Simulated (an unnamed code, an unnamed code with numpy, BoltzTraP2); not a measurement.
# Carriers in NiO2, part 3 of 4

How do electrons and holes move in NiO2? Find the band edges, their curvature and the transport coefficients against doping.

unnamed code; DFT PBEsol, scalar-relativistic, plane waves, PAW.

So far, gap on the ground-state mesh (eV): step 2 (a first look on a coarse mesh) 1.01; step 3 (relaxation) 1.04; step 4 (tight relaxation) 1.05. The relaxed cell has a = 2.784, c = 4.920 Å (conventional setting).

### 6. Locating the extrema

An extremum need not lie on a mesh point. Small steps around each candidate give slope and curvature, and a Newton step moves towards the true extremum.

File input.yaml:

```yaml
crystal:
  lattice:
    - [2.7842933446, 0.0, 0.0]
    - [-1.3921466723, 2.411268768, 0.0]
    - [0.0, 0.0, 4.9199396575]
  atoms:
    - { symbol: Ni, position: [0.0, 0.0, 0.5] }
    - { symbol: O, position: [0.6666666667, 0.3333333333, 0.6896521167] }
    - { symbol: O, position: [0.3333333333, 0.6666666667, 0.3103478833] }
kpoints:
  mp_grid: { grid: [12, 12, 6] }
hamiltonian:
  xc: pbesol
scf:
  occupations: { method: gaussian, width: 0.01 }
  n_extra_bands: 9
output:
  eigenvalues: true
  eigenstates:
    kpoints:
      - [0.0, 0.277777778, -0.3]
      - [0.028296011, 0.263629772, -0.3]
      - [0.0, 0.302282842, -0.3]
      - [0.0, 0.277777778, -0.25]
      - [0.020008301, 0.285101324, -0.3]
      - [0.020008301, 0.25044593, -0.3]
      - [0.020008301, 0.267773627, -0.264644661]
      - [0.020008301, 0.267773627, -0.335355339]
      [... 49 more points cut here ...]
checkpoint:
  read: start.run
  write: ck
  compress: false
  write_wavefunctions: false
  write_every: 100000
```

Run with:

```console
$ dft run input.yaml --threads 2 --pin off --max-ram 5120MiB --backend cpu --events-out ev --progress --plain --runs-dir out
```

Numbers of over 12 decimals in the logs are rounded to 6 here.

Output:

```text
[...]
Crystal: 3 atoms, lattice volume = 33.031 Å³
Basis set: ecut = 420 eV, 653 PW (Γ)
Bands: 24, of which v1, the nominal top of the filled ones, is band 15 counted from 1 (14 counted from 0)
Symmetry: 12 space group operations
[...]
k-points: 100 of 864
[...]
SCF iter   2: F=-6923.841344 eV  HF=-6923.841344 eV  |F-HF|=7.91e-11  |Δ(HF+E_count)|=   2.82e-7  Δρ=1.54e-6  dr2=7.82e-10  ethr=1.00e-12  ⟨swp⟩=5.5  Hψ=8620  notcnv=0
SCF 1 converged in 2 iterations: F = -6923.841344 eV  dr2 = 7.82e-10
[...]
SCF converged after 2 iterations
Free energy (F): -6923.841344 eV
[...]
Internal energy: -6923.841344 eV  (E = F + TS)
E sigma→0 (E₀):  -6923.841344 eV
Fermi energy:    6.946611 eV
[...]
--- Band table (eV; the first three rows and the last of 100) ---
  k-point 0: bands = [... 11 lower, 5.3070, 5.3070, 5.4043, 6.1167, 8.7418, 8.7418, 13.9276, 17.4235, ... 5 higher]
  k-point 1: bands = [... 11 lower, 5.1616, 5.3032, 5.3032, 6.2057, 8.7459, 8.7459, 14.2218, 17.3069, ... 5 higher]
  k-point 2: bands = [... 11 lower, 4.7435, 5.2959, 5.2959, 6.3042, 8.7543, 8.7543, 14.9922, 16.8528, ... 5 higher]
  k-point 99: bands = [... 11 lower, 3.4401, 4.6079, 5.6386, 5.6386, 8.0397, 8.0397, 20.0229, 21.3850, ... 5 higher]
```

The job ended after 1.7 s (2 threads of Intel Xeon 6975P-C (Granite Rapids), shared host; peak memory 0.41 GiB).

### 7. Locating the extrema

input.yaml, the sections that differ from step 6:

```yaml
output:
  eigenvalues: true
  eigenstates:
    kpoints:
      - [0.0, 0.273693967, -0.307717973]
      - [0.009432004, 0.268977965, -0.307717973]
      - [0.0, 0.281862322, -0.307717973]
      - [0.0, 0.273693967, -0.291051307]
      - [0.006669434, 0.276135149, -0.307717973]
      - [0.006669434, 0.264583351, -0.307717973]
      - [0.006669434, 0.27035925, -0.29593286]
      - [0.006669434, 0.27035925, -0.319503086]
      [... 49 more points cut here ...]
# crystal, kpoints, hamiltonian, scf, checkpoint: as in step 6
```

Output:

```text
[...]
Crystal: 3 atoms, lattice volume = 33.031 Å³
Basis set: ecut = 420 eV, 653 PW (Γ)
Bands: 24, of which v1, the nominal top of the filled ones, is band 15 counted from 1 (14 counted from 0)
Symmetry: 12 space group operations
[...]
k-points: 100 of 864
[...]
--- Band table (eV; the first three rows and the last of 100) ---
  k-point 0: bands = [... 11 lower, 5.3070, 5.3070, 5.4043, 6.1167, 8.7418, 8.7418, 13.9276, 17.4235, ... 5 higher]
  k-point 1: bands = [... 11 lower, 5.1616, 5.3032, 5.3032, 6.2057, 8.7459, 8.7459, 14.2218, 17.3069, ... 5 higher]
  k-point 2: bands = [... 11 lower, 4.7435, 5.2959, 5.2959, 6.3042, 8.7543, 8.7543, 14.9922, 16.8528, ... 5 higher]
  k-point 99: bands = [... 11 lower, 3.4401, 4.6079, 5.6386, 5.6386, 8.0397, 8.0397, 20.0229, 21.3850, ... 5 higher]
[key lines of the parts left out:]
SCF converged after 2 iterations
Free energy (F): -6923.841344 eV
Fermi energy:    6.946611 eV
```

Elapsed: 2 s, on 2 threads; peak memory 0.41 GiB; 3.8 s of CPU time.

### 8. Curvature at the band edges

Central differences along 13 directions give the curvature at each extremum. Two step lengths are used, which the caption names.

input.yaml, the sections that differ from step 7:

```yaml
output:
  eigenvalues: true
  eigenstates:
    kpoints:
      - [0.0, 0.273250723, -0.307586744]
      - [0.003545072, 0.271478187, -0.307586744]
      - [0.0, 0.276320846, -0.307586744]
      - [0.0, 0.273250723, -0.301322483]
      - [0.002506745, 0.274168256, -0.307586744]
      - [0.002506745, 0.269826447, -0.307586744]
      - [0.002506745, 0.271997351, -0.303157242]
      - [0.002506745, 0.271997351, -0.312016246]
      [... 151 more points cut here ...]
# crystal, kpoints, hamiltonian, scf, checkpoint: as in step 7
```

Output:

```text
[...]
Crystal: 3 atoms, lattice volume = 33.031 Å³
Basis set: ecut = 420 eV, 653 PW (Γ)
Bands: 24, of which v1, the nominal top of the filled ones, is band 15 counted from 1 (14 counted from 0)
Symmetry: 12 space group operations
[...]
k-points: 100 of 864
[...]
SCF iter   2: F=-6923.841344 eV  HF=-6923.841344 eV  |F-HF|=7.91e-11  |Δ(HF+E_count)|=   2.82e-7  Δρ=1.54e-6  dr2=7.82e-10  ethr=1.00e-12  ⟨swp⟩=5.5  Hψ=8620  notcnv=0
SCF 1 converged in 2 iterations: F = -6923.841344 eV  dr2 = 7.82e-10
[...]
SCF converged after 2 iterations
Free energy (F): -6923.841344 eV
[...]
Internal energy: -6923.841344 eV  (E = F + TS)
E sigma→0 (E₀):  -6923.841344 eV
Fermi energy:    6.946611 eV
[...]
--- Band table (eV; the first three rows and the last of 100) ---
  k-point 0: bands = [... 11 lower, 5.3070, 5.3070, 5.4043, 6.1167, 8.7418, 8.7418, 13.9276, 17.4235, ... 5 higher]
  k-point 1: bands = [... 11 lower, 5.1616, 5.3032, 5.3032, 6.2057, 8.7459, 8.7459, 14.2218, 17.3069, ... 5 higher]
  k-point 2: bands = [... 11 lower, 4.7435, 5.2959, 5.2959, 6.3042, 8.7543, 8.7543, 14.9922, 16.8528, ... 5 higher]
  k-point 99: bands = [... 11 lower, 3.4401, 4.6079, 5.6386, 5.6386, 8.0397, 8.0397, 20.0229, 21.3850, ... 5 higher]
```

The job ended after 2.6 s (2 threads; peak memory 0.38 GiB).

This step gave:

```yaml
gap: 1.018 eV
least_direct_gap_at_the_extrema: 1.328 eV
```

Principal masses from central differences at 0.008 and 0.03 1/Å; none where several bands meet, where no mass tensor could be fitted or where the gap at the point is too small for a parabola. Band extrema:

```csv
band,point,k1,k2,k3,valleys in the zone,degeneracy,E - E_VBM (eV),direct gap there (eV),m1 (m_e),m2 (m_e),m3 (m_e),DOS mass of one valley (m_e),conductivity mass (m_e),non-parabolicity (1/eV)
conduction,"(0,0.27,-0.31)",0,0.2733,-0.3076,6,1,1.018,1.328,0.584,1.49,1.85,1.17,1.03,-
conduction,Γ-K 0.85,0.2843,0.2843,0,6,1,1.423,1.929,1.1,7.12,8.98,4.13,2.59,-
valence,"(0,0.12,-0.48)",0,0.1233,-0.4817,6,1,0,1.825,-,-,-,-,-,-
```

Cartesian directions of the cell. Directional masses, by row:

```csv
band,point,branch from the edge,offset from the edge (eV),m along 100 (m_e),m along 010 (m_e),m along 001 (m_e),m along 110 (m_e),m along 101 (m_e),m along 011 (m_e),m along 111 (m_e)
conduction,"(0,0.27,-0.31)",1,0,1.48,0.581,1.84,0.843,1.64,0.877,1.02
conduction,Γ-K 0.85,1,0,1.5,3.15,5.59,5.32,4.27,2.84,7.73
valence,"(0,0.12,-0.48)",1,0,-,1.69,4.88,3.38,9.95,2.84,4.26
```

The refined gap is 1.018 eV, 34 meV under the value on the ground-state mesh, which misses an extremum.

### 9. Transport from the interpolated bands

Boltzmann transport with one relaxation time: doping only moves the chemical potential, and τ drops out of the Seebeck and Hall coefficients.

This step: DFT PBEsol, scalar-relativistic, plane waves, PAW (unnamed code with numpy post-processing).

This step gave:

| Item | Value |
| --- | --- |
| hole density-of-states mass at 300 K | 11.7 m_e, all valleys |
| electron density-of-states mass at 300 K | 4.15 m_e, all valleys; rough where light |
| gap used | 1.018 eV |

Rigid bands, constant relaxation time; rows that the mesh does not resolve are left out; y agrees with x. Transport, by row, the first 40 of 48 rows:

```csv
T (K),"doping (cm^-3, + holes)",mu - E_VBM (eV),S x (uV/K),S z (uV/K),sigma/tau x (1/(Ω m s)),sigma/tau z (1/(Ω m s)),kappa_e/tau x (W/(m K s)),kappa_e/tau z (W/(m K s)),S² sigma/tau x (W/(m K² s)),S² sigma/tau z (W/(m K² s)),"R_H, B along z (cm³/C)",Lorenz number (1e-8 V²/K²),conductivity mass (m_e),minority/majority carriers,mean S with tau ~ 1/DOS (uV/K)
300,-1.00e21,1.094,-117,-110.1,2.74e19,1.12e19,1.72e14,6.71e13,3.75e11,1.36e11,-0.00502,2.07,1.28,4.20e-19,-68
300,-3.00e20,1.039,-197.6,-191.5,8.71e18,3.69e18,5.08e13,2.04e13,3.40e11,1.35e11,-0.0169,1.93,1.2,1.20e-17,-144.8
300,-1.00e20,1.003,-284.3,-278.5,2.96e18,1.26e18,1.67e13,6.75e12,2.39e11,9.80e10,-0.0507,1.87,1.18,1.40e-16,-229.3
300,-3.00e19,0.9689,-385.1,-379.4,8.93e17,3.83e17,4.98e12,2.02e12,1.32e11,5.51e10,-0.169,1.84,1.17,1.80e-15,-329
300,-1.00e19,0.9397,-478.9,-473.2,2.98e17,1.28e17,1.66e12,6.72e11,6.84e10,2.87e10,-0.507,1.83,1.17,1.60e-14,-422.5
300,-3.00e18,0.9083,-582.4,-576.7,8.95e16,3.85e16,4.96e11,2.01e11,3.03e10,1.28e10,-1.69,1.83,1.17,1.80e-13,-525.8
300,-1.00e18,0.8798,-676.9,-671.2,2.98e16,1.28e16,1.65e11,6.71e10,1.37e10,5.78e9,-5.07,1.83,1.17,1.70e-12,-620.3
300,-1.00e17,0.8202,-875.3,-869.6,2.98e15,1.28e15,1.65e10,6.71e9,2.29e9,9.70e8,-50.7,1.83,1.17,1.70e-10,-818.7
300,1.00e17,0.2382,959.8,963.2,8.04e14,5.85e14,3.57e9,2.46e9,7.41e8,5.43e8,19.7,1.46,3.85,1.70e-10,957.1
300,1.00e18,0.1787,761.4,764.8,8.04e15,5.85e15,3.57e10,2.46e10,4.66e9,3.42e9,1.97,1.46,3.85,1.70e-12,758.7
300,3.00e18,0.1502,666.7,670.1,2.41e16,1.75e16,1.07e11,7.39e10,1.07e10,7.88e9,0.658,1.46,3.86,1.90e-13,664
300,1.00e19,0.119,563,566.4,8.04e16,5.85e16,3.58e11,2.47e11,2.55e10,1.88e10,0.198,1.46,3.86,1.70e-14,560.3
300,3.00e19,0.0904,468.3,471.7,2.41e17,1.75e17,1.08e12,7.41e11,5.29e10,3.90e10,0.0662,1.47,3.86,1.80e-15,465.7
300,1.00e20,0.0583,364.7,367.9,8.02e17,5.84e17,3.62e12,2.49e12,1.07e11,7.91e10,0.0202,1.48,3.86,1.60e-16,362.1
300,3.00e20,0.0272,270.3,273.3,2.39e18,1.75e18,1.11e13,7.63e12,1.75e11,1.31e11,0.00711,1.52,3.88,1.60e-17,268.1
300,1.00e21,-0.014,168.7,170.1,7.84e18,5.81e18,4.01e13,2.71e13,2.23e11,1.68e11,0.00257,1.66,3.94,9.70e-19,167.2
600,-1.00e21,1.058,-195.3,-178.9,2.40e19,9.22e18,2.61e14,8.34e13,9.14e11,2.95e11,-0.00492,1.76,1.48,2.60e-9,-127.7
600,-3.00e20,0.9817,-289.3,-274.4,7.54e18,2.98e18,7.99e13,2.63e13,6.31e11,2.24e11,-0.0166,1.72,1.4,3.80e-8,-221.5
600,-1.00e20,0.9205,-380.9,-366.5,2.55e18,1.01e18,2.68e13,8.86e12,3.70e11,1.36e11,-0.0501,1.7,1.38,3.70e-7,-313
600,-3.00e19,0.8567,-483.6,-469.3,7.68e17,3.07e17,8.05e12,2.67e12,1.80e11,6.75e10,-0.167,1.7,1.38,4.30e-6,-415.5
600,-1.00e19,0.7994,-577.9,-563.6,2.56e17,1.02e17,2.69e12,8.97e11,8.57e10,3.25e10,-0.502,1.7,1.37,3.90e-5,-509.9
600,-3.00e18,0.737,-681.2,-666.8,7.70e16,3.08e16,8.32e11,2.85e11,3.57e10,1.37e10,-1.67,1.76,1.37,4.30e-4,-613.3
600,-1.00e18,0.6804,-773.4,-757.4,2.58e16,1.03e16,3.49e11,1.43e11,1.54e10,5.92e9,-4.99,2.26,1.37,0.0039,-706.5
600,-1.00e17,0.5747,-815.3,-713.7,3.57e15,1.50e15,6.07e11,3.80e11,2.38e9,7.62e8,-33.2,30.8,-,0.23,-806
600,1.00e17,0.499,104.3,364.6,1.78e15,1.02e15,1.16e12,5.49e11,19400000,1.35e8,-22.6,104,-,0.23,-147.3
600,1.00e18,0.3933,803,796.4,7.92e15,5.50e15,3.36e11,1.35e11,5.11e9,3.49e9,3.17,6.3,3.98,0.0039,771.7
600,3.00e18,0.3366,731.9,715.2,2.34e16,1.63e16,3.18e11,1.38e11,1.25e10,8.35e9,1.15,2.04,4.02,4.30e-4,715.8
600,1.00e19,0.2743,631,613,7.79e16,5.44e16,7.96e11,3.57e11,3.10e10,2.04e10,0.348,1.55,4.02,3.90e-5,616.5
600,3.00e19,0.2173,536.6,518.4,2.34e17,1.63e17,2.32e12,1.04e12,6.72e10,4.38e10,0.116,1.5,4.02,4.30e-6,522.3
600,1.00e20,0.1541,433,414.5,7.78e17,5.43e17,7.75e12,3.48e12,1.46e11,9.33e10,0.0352,1.51,4.03,3.80e-7,418.5
600,3.00e20,0.0947,338.7,319.4,2.33e18,1.62e18,2.35e13,1.05e13,2.67e11,1.65e11,0.012,1.53,4.04,4.00e-8,323.8
600,1.00e21,0.0232,236.7,214,7.74e18,5.32e18,8.17e13,3.57e13,4.33e11,2.44e11,0.00387,1.59,4.07,3.00e-9,219.9
900,-1.00e21,1.001,-246.7,-221.6,2.01e19,7.11e18,2.78e14,7.27e13,1.22e12,3.49e11,-0.0048,1.48,1.79,7.80e-6,-174.1
900,-3.00e20,0.898,-345.4,-321.6,6.26e18,2.27e18,8.64e13,2.31e13,7.47e11,2.35e11,-0.0163,1.47,1.71,9.70e-5,-272.8
900,-1.00e20,0.8101,-438.1,-414.3,2.11e18,7.71e17,3.04e13,8.56e12,4.06e11,1.32e11,-0.0492,1.54,1.69,9.10e-4,-365.5
900,-3.00e19,0.7164,-535.4,-508.9,6.44e17,2.36e17,1.37e13,5.09e12,1.85e11,6.12e10,-0.161,2.37,1.68,0.01,-464.5
900,-1.00e19,0.6365,-586.9,-539.8,2.37e17,8.83e16,1.66e13,8.19e12,8.16e10,2.57e10,-0.426,8.18,-,0.079,-527.8
900,-3.00e18,0.5746,-509.9,-397.9,1.18e17,4.69e16,2.84e13,1.42e13,3.08e10,7.43e9,-0.741,27.8,-,0.39,-494
900,-1.00e18,0.5504,-408.1,-258.4,9.61e16,4.00e16,3.43e13,1.65e13,1.60e10,2.67e9,-0.794,40.7,-,0.72,-425.7
900,-1.00e17,0.539,-340.8,-175.7,8.89e16,3.82e16,3.69e13,1.73e13,1.03e10,1.18e9,-0.777,46.9,-,0.97,-376.7
```

Mean of the diagonal. Table of Seebeck coefficient by p-type doping:

```csv
p-type doping (cm^-3),300 K (μV/K),600 K (μV/K),900 K (μV/K)
1.0e17,961,191,-268
1.0e18,762,801,-183
3.0e18,668,726,15.9
1.0e19,564,625,422
3.0e19,470,530,534
1.0e20,366,427,462
3.0e20,271,332,371
1.0e21,169,229,268
```

The density of states has structure finer than the step of the table below, so its rows give means over 0.2 eV, whole bins alone (the curve runs from -1.5 to 2.5 eV). Peaks (eV: height): -1.14: 5.09, 1.64: 9.51, 2.08: 5.53.

The density of states by energy, zero at the valence-band maximum; means over each step:

energy (eV), density of states (states/eV/cell) and a bar:
```
     -1.4        5.6 ############################
     -1.2        4.0 ####################
     -1.0        4.5 ######################
     -0.8        4.2 #####################
     -0.6        4.5 ######################
     -0.4        2.8 ##############
     -0.2        1.5 #######
      0.0        0.6 ###
      0.2        0.0 
      0.4        0.0 
      0.6        0.0 
      0.8        0.0 
      1.0        0.2 #
      1.2        1.4 #######
      1.4        3.7 ##################
      1.6        6.1 ##############################
      1.8        2.5 ############
      2.0        3.6 ##################
      2.2        2.5 #############
      2.4        0.1 #
```

The hot, lightly doped rows show conduction by both carriers. Its onset is set by the gap, which a semilocal level does not get right.

Settings: bands on 18×18×10 points, 1863 star functions (5 a point), sums on 99×99×50; no shift of the gap.

The thermal density-of-states mass of electrons, 4.2 mₑ, agrees with 3.9 mₑ from the curvature and the valley count.

(Part 3 of 4 ends here.)

[Launcher and loader lines and one remark on files are left out of these logs.]

[Logs are printed without paths, hosts, clocks, repeated set-up lines and the standing remarks that a program may print on its own settings, such as how far it seeks lower states.]

[Hosts, paths, dates, database ids (printed as entryN), source tags and the programs' standing remarks are cut or masked in the printed files.]
